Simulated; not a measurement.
System: SrO, space group Fm-3m.

Symmetry: Fm-3m, No. 225, cubic system. The conventional cell has a = 5.065 Å, b = 5.065 Å, c = 5.065 Å, α = 90.00°, β = 90.00°, γ = 90.00°. Sr has 6 O at 2.53 Å nearest. O has 6 Sr at 2.53 Å nearest. Farther neighbours and most contacts between anions are not listed.

```
Sr O
1.0
     0.00000    2.53234    2.53234
     2.53234    0.00000    2.53234
     2.53234    2.53234    0.00000
Sr O
1 1
Direct
  0.50000 0.50000 0.50000
  0.00000 0.00000 0.00000
```

Method: DFT LDA, scalar-relativistic, plane waves, PAW; PAW set soft_1. Settings: cutoff 420 eV, 8×8×8 k-mesh, fixed occupations, search for lower states off, third order supercell 4×4×4, pair cutoff 5.215 Å, distances inside cutoff 4, atoms in the supercell 128, q-mesh of the transport sums 21×21×21, isotopes natural, dipole term asked on, 4×4×4 supercell, PAW set soft 1. The conductivities include the coherence part between close branches; the shares for grains, isotopes, branches and paths are of the relaxation-time populations alone. Cubic couplings among atoms farther apart than the pair cutoff are dropped, and neither the cutoff nor the q-mesh was shown to be converged here.

The database entry behind the starting cell differs from later determinations by our own check (about 0.5 % short), so it need not match the best structure at ambient conditions.

Question: What does the calculation give for the C_V, S against temperature?

At high temperature every mode holds k_B, so the heat capacity tends to 3R = 24.94 J/(mol K) a mole of atoms; it reaches 24.68 at 1000 K. The C_V, S is 22.3 J/mol-atom/K at 300 K (C_V); 26.9 J/mol-atom/K at 300 K (S).

Table of C_V, S by temperature; values in J/mol-atom/K:

| temperature (K) | C_V | S |
| --- | --- | --- |
| 0 | 0 | 0 |
| 50 | 4.27 | 1.63 |
| 100 | 12.1 | 7.11 |
| 150 | 17.0 | 13.0 |
| 200 | 19.7 | 18.3 |
| 250 | 21.3 | 22.9 |
| 300 | 22.3 | 26.9 |
| 350 | 23.0 | 30.4 |
| 400 | 23.4 | 33.5 |
| 450 | 23.7 | 36.3 |
| 500 | 23.9 | 38.8 |
| 550 | 24.1 | 41.1 |
| 600 | 24.2 | 43.2 |
| 650 | 24.3 | 45.1 |
| 700 | 24.4 | 46.9 |
| 750 | 24.5 | 48.6 |
| 800 | 24.5 | 50.2 |
| 850 | 24.6 | 51.7 |
| 900 | 24.6 | 53.1 |
| 950 | 24.7 | 54.4 |
| 1000 | 24.7 | 55.7 |

Measured cost of this study's runs, whether or not they are used above (LDA, SrO, cutoff 420 eV), all on 1 × NVIDIA GB200 (shared by up to 2 runs) with 18 threads of Arm Neoverse V2, shared host:

| run | atoms | k-mesh | supercell | third-order supercell | dense mesh | runs | wall time |
| --- | --- | --- | --- | --- | --- | --- | --- |
| SCF | 2 | 6×6×6 | – | – | – | 1 | 0.75 s |
| cell relaxation | 2 | 8×8×8 | – | – | – | 2 | 1.4 to 3.4 s each |
| finite-displacement phonons and thermal conductivity | 2 in the unit cell | 8×8×8 | 4×4×4 | 4×4×4 | 21×21×21 | 1 | 2.9 min |

[Logs are printed without paths, hosts, clocks, repeated set-up lines and the standing remarks that a program may print on its own settings, such as how far it seeks lower states.]

[Hosts, paths, dates, database ids (printed as entryN), source tags and the programs' standing remarks are cut or masked in the printed files.]

[A step with changed settings may run another functional than the one named; its input shows which.]
